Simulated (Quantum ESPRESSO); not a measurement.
# TlCl: valence-band photoemission, part 8 of 20

Aim: the valence spectrum of TlCl from He I to hard X-rays, and which orbitals make each feature.

Quantum ESPRESSO 7.5; DFT, PBE, plane waves, ultrasoft GBRV pseudopotentials, scalar-relativistic (the session's first sound run).

So far. Step 5 (The base run: bands): The path shows a direct gap of 2.08 eV (valence top at X, conduction bottom at X). Step 6 (With spin–orbit coupling: self-consistent run): The run ends at a pressure of 1.10 GPa.

The database entry behind the starting cell differs from later determinations by our own check (0.1 to 0.3 % short, probably kX units), so it need not match the best structure at ambient conditions.

**9. With spin–orbit coupling: bands**

Level of this step: DFT, PBE, plane waves, norm-conserving PseudoDojo pseudopotentials, with spin-orbit coupling (Quantum ESPRESSO).

The bands are solved at chosen points on the fixed potential.

bands.in reads:

```
&control
  calculation = 'bands'
  prefix = 'pes'
  outdir = './tmp'
  pseudo_dir = './pp'
  verbosity = 'high'
/
&system
  ibrav = 0
  nat = 2
  ntyp = 2
  ecutwfc = 62.0
  ecutrho = 248.0
  occupations = 'smearing'
  nbnd = 36
  smearing = 'fd'
  degauss = 0.00147
  noncolin = .true.
  lspinorb = .true.
/
&electrons
  conv_thr = 1.2e-08
  mixing_beta = 0.5
  electron_maxstep = 120
  diago_full_acc = .true.
/
ATOMIC_SPECIES
Tl 204.3800 Tl.upf
Cl 35.4500 Cl.upf
CELL_PARAMETERS angstrom
 3.834000000 0.000000000 0.000000000
 0.000000000 3.834000000 0.000000000
 0.000000000 0.000000000 3.834000000
ATOMIC_POSITIONS crystal
Tl 0.000000000 0.000000000 0.000000000
Cl 0.500000000 0.500000000 0.500000000
K_POINTS crystal
92
 0.00000000 0.00000000 0.00000000 1
 0.00000000 0.03333333 0.00000000 1
 0.00000000 0.06666667 0.00000000 1
 0.00000000 0.10000000 0.00000000 1
 0.00000000 0.13333333 0.00000000 1
 0.00000000 0.16666667 0.00000000 1
 ! [... 84 more points ...]
 0.50000000 0.50000000 0.03333333 1
 0.50000000 0.50000000 0.00000000 1
```

On the command line:

```console
> OMP_NUM_THREADS=1 mpirun -n 4 pw.x -nk 4 -in bands.in > bands.out
```

Output:

```text
[banner, memory and clock lines left out]
Program PWSCF v.7.5 starts

          URL

     Atomic positions and unit cell read from directory:
     ./tmp/pes.save/

     Message from routine setup:
     using ibrav=0 with symmetry is DISCOURAGED, use correct ibrav instead

     G-vector sticks info

     bravais-lattice index     =            0
     lattice parameter (alat)  =       7.2452  a.u.
     unit-cell volume          =     380.3233 (a.u.)^3
     number of atoms/cell      =            2
     number of atomic types    =            2
     number of electrons       =        20.00
     number of Kohn-Sham states=           36
     kinetic-energy cutoff     =      62.0000  Ry
     charge density cutoff     =     248.0000  Ry
     Exchange-correlation= PBE
                           (   1   4   3   4   0   0   0)
     Non magnetic calculation with spin-orbit

     celldm(1)=   7.245210  celldm(2)=   0.000000  celldm(3)=   0.000000
     celldm(4)=   0.000000  celldm(5)=   0.000000  celldm(6)=   0.000000

     crystal axes: (cart. coord. in units of alat)
               a(1) = (   1.000000   0.000000   0.000000 )
               a(2) = (   0.000000   1.000000   0.000000 )
               a(3) = (   0.000000   0.000000   1.000000 )

     reciprocal axes: (cart. coord. in units 2 pi/alat)
               b(1) = (  1.000000  0.000000  0.000000 )
               b(2) = (  0.000000  1.000000  0.000000 )
               b(3) = (  0.000000  0.000000  1.000000 )

     PseudoPot. # 1 for Tl read from file:
     ./pp/Tl.upf
     Pseudo is Norm-conserving + core correction, Zval = 13.0
     Generated using ONCVPSP code by D. R. Hamann
     Using radial grid of 2130 points, 10 beta functions with:
                l(1) =   0
                l(2) =   0
                l(3) =   1
                l(4) =   1
                l(5) =   1
                l(6) =   1
                l(7) =   2
                l(8) =   2
                l(9) =   2
               l(10) =   2

     PseudoPot. # 2 for Cl read from file:
     ./pp/Cl.upf
     Pseudo is Norm-conserving + core correction, Zval =  7.0
     Generated using ONCVPSP code by D. R. Hamann
     Using radial grid of 1028 points, 10 beta functions with:
                l(1) =   0
                l(2) =   0
                l(3) =   1
                l(4) =   1
                l(5) =   1
                l(6) =   1
                l(7) =   2
                l(8) =   2
                l(9) =   2
               l(10) =   2

     atomic species   valence    mass     pseudopotential
     Tl               13.00   204.38000     Tl( 1.00)
     Cl                7.00    35.45000     Cl( 1.00)

     48 Sym. Ops., with inversion, found

                                    s                        frac. trans.

      isym =  1     identity

 cryst.   s( 1) = (     1          0          0      )
                  (     0          1          0      )
                  (     0          0          1      )

 cart.    s( 1) = (  1.0000000  0.0000000  0.0000000 )
                  (  0.0000000  1.0000000  0.0000000 )
                  (  0.0000000  0.0000000  1.0000000 )

      isym =  2     180 deg rotation - cart. axis [0,0,1]

 cryst.   s( 2) = (    -1          0          0      )
                  (     0         -1          0      )
                  (     0          0          1      )

 cart.    s( 2) = ( -1.0000000  0.0000000  0.0000000 )
                  (  0.0000000 -1.0000000  0.0000000 )
                  (  0.0000000  0.0000000  1.0000000 )

      isym =  3     180 deg rotation - cart. axis [0,1,0]

 cryst.   s( 3) = (    -1          0          0      )
                  (     0          1          0      )
                  (     0          0         -1      )

 cart.    s( 3) = ( -1.0000000  0.0000000  0.0000000 )
                  (  0.0000000  1.0000000  0.0000000 )
                  (  0.0000000  0.0000000 -1.0000000 )

      isym =  4     180 deg rotation - cart. axis [1,0,0]

 cryst.   s( 4) = (     1          0          0      )
                  (     0         -1          0      )
                  (     0          0         -1      )

 cart.    s( 4) = (  1.0000000  0.0000000  0.0000000 )
                  (  0.0000000 -1.0000000  0.0000000 )
                  (  0.0000000  0.0000000 -1.0000000 )

      isym =  5     180 deg rotation - cart. axis [1,1,0]

 cryst.   s( 5) = (     0          1          0      )
[...]
cart.    s( 5) = (  0.0000000  1.0000000  0.0000000 )
[...]
isym =  6     180 deg rotation - cart. axis [1,-1,0]

 cryst.   s( 6) = (     0         -1          0      )
[...]
cart.    s( 6) = (  0.0000000 -1.0000000  0.0000000 )
[...]
isym =  7      90 deg rotation - cart. axis [0,0,-1]

 cryst.   s( 7) = (     0         -1          0      )
[...]
cart.    s( 7) = (  0.0000000  1.0000000  0.0000000 )
[...]
isym =  8      90 deg rotation - cart. axis [0,0,1]

 cryst.   s( 8) = (     0          1          0      )
[...]
cart.    s( 8) = (  0.0000000 -1.0000000  0.0000000 )
[...]
isym =  9     180 deg rotation - cart. axis [1,0,1]

 cryst.   s( 9) = (     0          0          1      )
[...]
cart.    s( 9) = (  0.0000000  0.0000000  1.0000000 )
[...]
isym = 10     180 deg rotation - cart. axis [-1,0,1]

 cryst.   s(10) = (     0          0         -1      )
[...]
cart.    s(10) = (  0.0000000  0.0000000 -1.0000000 )
[...]
isym = 11      90 deg rotation - cart. axis [0,1,0]

 cryst.   s(11) = (     0          0         -1      )
[...]
cart.    s(11) = (  0.0000000  0.0000000  1.0000000 )
[...]
isym = 12      90 deg rotation - cart. axis [0,-1,0]

 cryst.   s(12) = (     0          0          1      )
[...]
cart.    s(12) = (  0.0000000  0.0000000 -1.0000000 )
[...]
isym = 13     180 deg rotation - cart. axis [0,1,1]

 cryst.   s(13) = (    -1          0          0      )
[...]
cart.    s(13) = ( -1.0000000  0.0000000  0.0000000 )
[...]
isym = 14     180 deg rotation - cart. axis [0,1,-1]

 cryst.   s(14) = (    -1          0          0      )
[...]
cart.    s(14) = ( -1.0000000  0.0000000  0.0000000 )
[...]
isym = 15      90 deg rotation - cart. axis [-1,0,0]

 cryst.   s(15) = (     1          0          0      )
[...]
cart.    s(15) = (  1.0000000  0.0000000  0.0000000 )
[...]
k(   12) = (   0.0000000   0.3666667   0.0000000), wk =   0.0108696
        k(   13) = (   0.0000000   0.4000000   0.0000000), wk =   0.0108696
        k(   14) = (   0.0000000   0.4333333   0.0000000), wk =   0.0108696
        k(   15) = (   0.0000000   0.4666667   0.0000000), wk =   0.0108696
        k(   16) = (   0.0000000   0.5000000   0.0000000), wk =   0.0108696
[...]
cryst. coord.
[...]
k(   85) = (   0.5000000   0.5000000   0.2333333), wk =   0.0108696
        k(   86) = (   0.5000000   0.5000000   0.2000000), wk =   0.0108696
        k(   87) = (   0.5000000   0.5000000   0.1666667), wk =   0.0108696
        k(   88) = (   0.5000000   0.5000000   0.1333333), wk =   0.0108696
        k(   89) = (   0.5000000   0.5000000   0.1000000), wk =   0.0108696
        k(   90) = (   0.5000000   0.5000000   0.0666667), wk =   0.0108696
        k(   91) = (   0.5000000   0.5000000   0.0333333), wk =   0.0108696
        k(   92) = (   0.5000000   0.5000000   0.0000000), wk =   0.0108696

     Dense  grid:    25173 G-vectors     FFT dimensions: (  40,  40,  40)

     Dynamical RAM for                 wfc:       3.44 MB

     Dynamical RAM for     wfc (w. buffer):       3.44 MB

     Dynamical RAM for           str. fact:       0.77 MB

     Dynamical RAM for           local pot:       0.00 MB

     Dynamical RAM for          nlocal pot:       3.25 MB

     Dynamical RAM for                qrad:       6.62 MB

     Dynamical RAM for          rho,v,vnew:      10.47 MB

     Dynamical RAM for           G-vectors:       1.63 MB

     Dynamical RAM for          h,s,v(r/c):       0.24 MB

     Dynamical RAM for          <psi|beta>:       0.07 MB

     Dynamical RAM for                 psi:       6.89 MB

     Dynamical RAM for                hpsi:       6.89 MB

     Dynamical RAM for      wfcinit/wfcrot:       5.20 MB

     The potential is recalculated from file :
     ./tmp/pes.save/charge-density

     Starting wfcs are   26 randomized atomic wfcs +   10 random wfcs

     Band Structure Calculation
     Davidson diagonalization with overlap

     Computing kpt #:     1  of    23 on this pool

     Computing kpt #:     2  of    23 on this pool

     Computing kpt #:     3  of    23 on this pool

     Computing kpt #:     4  of    23 on this pool

     Computing kpt #:     5  of    23 on this pool

     Computing kpt #:     6  of    23 on this pool

     Computing kpt #:     7  of    23 on this pool

     Computing kpt #:     8  of    23 on this pool

     Computing kpt #:     9  of    23 on this pool

     Computing kpt #:    10  of    23 on this pool

     Computing kpt #:    11  of    23 on this pool

     Computing kpt #:    12  of    23 on this pool

     Computing kpt #:    13  of    23 on this pool

     Computing kpt #:    14  of    23 on this pool

     Computing kpt #:    15  of    23 on this pool

     Computing kpt #:    16  of    23 on this pool

     Computing kpt #:    17  of    23 on this pool

     Computing kpt #:    18  of    23 on this pool

     Computing kpt #:    19  of    23 on this pool

     Computing kpt #:    20  of    23 on this pool

     Computing kpt #:    21  of    23 on this pool

     Computing kpt #:    22  of    23 on this pool

     Computing kpt #:    23  of    23 on this pool

     ethr =  6.00E-11,  avg # of iterations = 71.3

     End of band structure calculation

          k = 0.0000 0.0000 0.0000 (  3119 PWs)   bands (ev):

    -8.3970  -8.3970  -5.6631  -5.6631  -5.6631  -5.6631  -3.5251  -3.5251
    -3.5251  -3.5251  -3.3626  -3.3626   0.8702   0.8702   3.7239   3.7239
     3.9216   3.9216   3.9216   3.9216  11.6642  11.6642  13.2190  13.2190
    13.2190  13.2190  13.8195  13.8195  13.8195  13.8195  17.9420  17.9420
    19.2905  19.2905  19.2905  19.2905

          k = 0.0000 0.0333 0.0000 (  3115 PWs)   bands (ev):

    -8.3945  -8.3945  -5.6631  -5.6631  -5.6627  -5.6627  -3.5251  -3.5251
    -3.5244  -3.5244  -3.3633  -3.3633   0.8593   0.8593   3.7304   3.7304
     3.9259   3.9259   3.9291   3.9291  11.6177  11.6177  13.1464  13.1464
    13.2259  13.2259  13.8036  13.8036  13.8892  13.8892  18.0123  18.0123
    19.2772  19.2772  19.2877  19.2877

          k = 0.0000 0.0667 0.0000 (  3131 PWs)   bands (ev):

    -8.3869  -8.3869  -5.6633  -5.6633  -5.6616  -5.6616  -3.5252  -3.5252
    -3.5223  -3.5223  -3.3654  -3.3654   0.8271   0.8271   3.7492   3.7492
     3.9387   3.9387   3.9517   3.9517  11.4788  11.4788  12.9822  12.9822
    13.2464  13.2464  13.7567  13.7567  14.0556  14.0556  18.2092  18.2092
    19.2438  19.2438  19.2796  19.2796

          k = 0.0000 0.1000 0.0000 (  3130 PWs)   bands (ev):

    -8.3746  -8.3746  -5.6635  -5.6635  -5.6597  -5.6597  -3.5253  -3.5253
    -3.5188  -3.5188  -3.3687  -3.3687   0.7756   0.7756   3.7791   3.7791
     3.9594   3.9594   3.9901   3.9901  11.2513  11.2513  12.7895  12.7895
    13.2803  13.2803  13.6812  13.6812  14.2795  14.2795  18.4977  18.4977
    19.2067  19.2067  19.2703  19.2703

          k = 0.0000 0.1333 0.0000 (  3118 PWs)   bands (ev):

[...]
19.1924  19.1924  19.2694  19.2694

          k = 0.0000 0.1667 0.0000 (  3118 PWs)   bands (ev):

[...]
19.2780  19.2780  19.3078  19.3078

          k = 0.0000 0.2000 0.0000 (  3102 PWs)   bands (ev):

[...]
19.1975  19.1975  19.3465  19.3465

          k = 0.0000 0.2333 0.0000 (  3118 PWs)   bands (ev):

[...]
19.1869  19.1869  19.3210  19.3210

          k = 0.0000 0.2667 0.0000 (  3126 PWs)   bands (ev):

[...]
19.2744  19.2744  19.3196  19.3196

          k = 0.0000 0.3000 0.0000 (  3122 PWs)   bands (ev):

[...]
19.3194  19.3194  19.3940  19.3940

          k = 0.0000 0.3333 0.0000 (  3118 PWs)   bands (ev):

[...]
19.3194  19.3194  19.5442  19.5442

          k = 0.0000 0.3667 0.0000 (  3126 PWs)   bands (ev):

[...]
19.3195  19.3195  19.7201  19.7201

          k = 0.0000 0.4000 0.0000 (  3138 PWs)   bands (ev):

[...]
19.3195  19.3195  19.9111  19.9111

          k = 0.0000 0.4333 0.0000 (  3146 PWs)   bands (ev):

[...]
19.3195  19.3195  20.0907  20.0907

          k = 0.0000 0.4667 0.0000 (  3146 PWs)   bands (ev):

[...]
19.3195  19.3195  20.1809  20.1809

          k = 0.0000 0.5000 0.0000 (  3178 PWs)   bands (ev):

[...]
19.3195  19.3195  20.1495  20.1495

[...]
17.6770  17.6770  20.2978  20.2978

          k = 0.2000 0.2000 0.0000 (  3135 PWs)   bands (ev):

[...]
17.9243  17.9243  20.4312  20.4312

          k = 0.1667 0.1667 0.0000 (  3135 PWs)   bands (ev):

[...]
18.1946  18.1946  20.2724  20.2724

          k = 0.1333 0.1333 0.0000 (  3117 PWs)   bands (ev):

[...]
18.4807  18.4807  19.9804  19.9804

          k = 0.1000 0.1000 0.0000 (  3113 PWs)   bands (ev):

[...]
18.7694  18.7694  19.5860  19.5860

          k = 0.0667 0.0667 0.0000 (  3115 PWs)   bands (ev):

[...]
19.0353  19.0353  19.3015  19.3015

          k = 0.0333 0.0333 0.0000 (  3119 PWs)   bands (ev):

    -8.3919  -8.3919  -5.6630  -5.6630  -5.6625  -5.6625  -3.5248  -3.5248
    -3.5240  -3.5240  -3.3640  -3.3640   0.8488   0.8488   3.7335   3.7335
     3.9166   3.9166   3.9528   3.9528  11.5747  11.5747  13.0768  13.0768
    13.2316  13.2316  13.7730  13.7730  13.9721  13.9721  18.0744  18.0744
    19.2293  19.2293  19.2866  19.2866

          k = 0.0000 0.0000 0.0000 (  3119 PWs)   bands (ev):

    -8.3970  -8.3970  -5.6631  -5.6631  -5.6631  -5.6631  -3.5251  -3.5251
    -3.5251  -3.5251  -3.3626  -3.3626   0.8702   0.8702   3.7239   3.7239
     3.9216   3.9216   3.9216   3.9216  11.6642  11.6642  13.2190  13.2190
    13.2190  13.2190  13.8195  13.8195  13.8195  13.8195  17.9420  17.9420
    19.2905  19.2905  19.2905  19.2905

          k = 0.0333 0.0333 0.0333 (  3119 PWs)   bands (ev):

[... further rows ...]
```

Elapsed: 91 s, on 4 MPI ranks of Arm Neoverse V1, shared host.

This step gave:

| Quantity | Value |
| --- | --- |
| gap on the path | 1.609 eV |
| least direct gap on the path | 1.906 eV |
| valence top on path | 1.00e-4 eV |

The electronic bands at the labelled points (eV, zero at the valence-band maximum; v1 is the highest filled band, c1 the lowest empty one):

```
          point     v4     v3     v2     v1    c1    c2    c3    c4
              Γ  -1.48  -1.48  -1.48  -1.48  6.26  6.26  7.81  7.81
0.47 of the way  -1.30  -1.30  -1.08  -1.08  4.36  4.36  6.67  6.67
              X  -1.06  -1.06   0.00   0.00  1.91  1.91  5.93  5.93
0.53 of the way  -1.16  -1.16  -1.07  -1.07  3.37  3.37  5.28  5.28
              M  -2.97  -2.97  -1.07  -1.07  4.22  4.22  5.23  5.23
0.47 of the way  -1.19  -1.19  -0.52  -0.52  3.69  3.69  5.45  5.45
              Γ  -1.48  -1.48  -1.48  -1.48  6.26  6.26  7.81  7.81
0.47 of the way  -1.91  -1.91  -0.53  -0.53  4.11  4.11  5.44  5.44
              R  -2.01  -2.01  -2.01  -2.01  1.61  1.61  2.90  2.90
0.53 of the way  -1.57  -1.57  -1.17  -1.17  3.26  3.26  4.37  4.37
              X  -1.06  -1.06   0.00   0.00  1.91  1.91  5.93  5.93
      jump to R  -2.01  -2.01  -2.01  -2.01  1.61  1.61  2.90  2.90
0.47 of the way  -2.51  -2.51  -1.64  -1.64  2.83  2.83  3.89  3.89
              M  -2.97  -2.97  -1.07  -1.07  4.22  4.22  5.23  5.23
```

Side by side:

```
                         quantity  this run  base run  difference
             gap on the path (eV)     1.609    2.0831      -0.474
least direct gap on the path (eV)     1.906    2.0831      -0.177
```

The two runs differ clearly in the gap on the path: 1.61 eV against 2.08 eV.

(Part 8 of 20 ends here.)

[Logs are printed without paths, hosts, clocks, repeated set-up lines and the standing remarks that a program may print on its own settings, such as how far it seeks lower states.]

[Hosts, paths, dates, database ids (printed as entryN), source tags and the programs' standing remarks are cut or masked in the printed files.]

[Maps of the electrostatic potential energy from the unnamed code leave out the sawtooth potential of an applied field or a dipole correction, so their vacuum need not be flat; work functions include it.]

[Peak lists hold at most the 14 tallest peaks of each spectrum; further lines can be left out.]
